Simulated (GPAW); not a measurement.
Consider CdCl2 (R-3m).

```xyz
3
Lattice="1.9250 1.1114 5.8200 -1.9250 1.1114 5.8200 0.0000 -2.2228 5.8200" Properties=species:S:1:pos:R:3 pbc="T T T"
Cd    0.0000    0.0000    0.0000
Cl    0.0000    0.0000   13.0950
Cl    0.0000    0.0000    4.3650
```

Absorber: atom 2, with 3 Cd at 2.66 Å (pyramidal, site symmetry 3m). Method: GPAW, LDA, full core hole (charged cell), 9-atom cell with 6.2 Å between holes, 3×4×4 k points, dipole transitions, Gaussian full width 0.9 eV up to 4 eV, rising linearly to 3.5 eV at 25 eV.

The database entry behind the starting cell has ideal inner coordinates that were not refined, so it need not match the best structure at ambient conditions.

**Question.** Predict the near-edge structure at the Cl K edge.

Main maxima up to 24 eV above the zero (height): 1.5 eV (2.39), 5.8 eV (1.91) and 17.0 eV (1.46). A K edge sees empty p states on the absorber. The total-energy difference plus the lowest empty eigenvalue puts the zero at 2825.34 eV. One term is added: -17.80 eV, since the hole is spin-paired here and a spin-polarised one costs that much less in the free atom (computed apart). The photon energy is then 2807.54 eV. The functional and the charged cell's background leave an error in such absolute values: in the free atom LDA prices this hole 9.7 eV below PBE (computed apart), and PBE is itself good to a few eV.

The Cl K spectrum (energy from the lowest empty level; intensity scaled to a mean of 1 over the first 20 eV; polarised curves are means over the symmetry-equivalent atoms):

```tsv
E (eV)	isotropic	ε ⊥ c	ε ∥ c
-2.0	0.00	0.00	0.00
-1.5	0.00	0.00	0.00
-1.0	0.00	0.00	0.00
-0.5	0.00	0.00	0.01
0.0	0.04	0.02	0.07
0.5	0.25	0.18	0.39
1.0	1.19	1.14	1.27
1.5	2.39	2.76	1.65
2.0	1.36	1.73	0.62
2.5	0.20	0.26	0.07
3.0	0.07	0.05	0.11
3.5	0.28	0.20	0.45
4.0	0.64	0.50	0.91
4.5	1.01	1.01	1.02
5.0	1.39	1.62	0.92
5.5	1.80	2.23	0.95
6.0	1.88	2.25	1.16
6.5	1.71	1.74	1.65
7.0	1.71	1.44	2.25
7.5	1.48	1.13	2.19
8.0	0.99	0.73	1.52
8.5	0.67	0.51	0.98
9.0	0.56	0.48	0.71
9.5	0.51	0.47	0.60
10.0	0.50	0.46	0.57
10.5	0.52	0.48	0.61
11.0	0.56	0.52	0.66
11.5	0.59	0.54	0.68
12.0	0.60	0.56	0.66
12.5	0.61	0.60	0.62
13.0	0.63	0.65	0.60
13.5	0.70	0.73	0.62
14.0	0.79	0.85	0.67
14.5	0.91	1.00	0.74
15.0	1.05	1.16	0.84
15.5	1.20	1.31	0.97
16.0	1.33	1.43	1.13
16.5	1.43	1.50	1.28
17.0	1.46	1.49	1.40
17.5	1.44	1.42	1.48
18.0	1.37	1.31	1.49
18.5	1.27	1.20	1.43
19.0	1.18	1.11	1.33
19.5	1.11	1.07	1.21
20.0	1.06	1.04	1.10
20.5	1.03	1.03	1.03
21.0	1.02	1.03	1.02
21.5	1.02	1.02	1.04
22.0	1.03	1.00	1.08
22.5	1.03	0.99	1.11
23.0	1.03	0.99	1.12
23.5	1.03	1.00	1.10
24.0	1.04	1.03	1.06
24.5	1.06	1.08	1.02
25.0	1.09	1.14	1.00
25.5	1.14	1.21	1.00
26.0	1.20	1.28	1.02
26.5	1.25	1.35	1.06
27.0	1.31	1.40	1.11
27.5	1.34	1.43	1.15
28.0	1.35	1.43	1.18
28.5	1.34	1.41	1.21
29.0	1.31	1.36	1.23
29.5	1.28	1.29	1.27
30.0	1.25	1.22	1.30
30.5	1.22	1.17	1.33
31.0	1.20	1.12	1.35
31.5	1.18	1.09	1.34
32.0	1.16	1.08	1.32
```

The holes are only 6.2 Å apart, so the shape is probably not converged with cell size; no larger cell was run here. The mesh is coarse (0.36 Å⁻¹ between points), so small maxima may be mesh ripples. The structure is a published determination, not relaxed.

Wall times of the underlying runs (GPAW, LDA, CdCl2, cutoff 430 eV), all on 4 MPI ranks of Intel Xeon Platinum 8488C (Sapphire Rapids), shared host:

| run | atoms | k-mesh | spectrum's k-mesh | empty bands | core hole | wall time |
| --- | --- | --- | --- | --- | --- | --- |
| SCF | 3 | 8×8×8 | – | – | – | 25 s |
| core-level spectrum | 9 | 3×3×3 | 3×4×4 | 136 | FCH | 60 s |

[Banner, clock and machine lines of the logs are left out without a mark of their own.]

[Logs are printed without paths, hosts, clocks, repeated set-up lines and the standing remarks that a program may print on its own settings, such as how far it seeks lower states.]

[Hosts, paths, dates, database ids (printed as entryN), source tags and the programs' standing remarks are cut or masked in the printed files.]

[Lists of maxima count a maximum above −3 eV only where it reaches 4 % of the highest in the window and stands out from its surroundings by 2 % of it (1.5 % where it reaches 55 %); shoulders and weaker maxima are passed over, and of the rest the first, up to two pre-edge ones and the few strongest are named.]
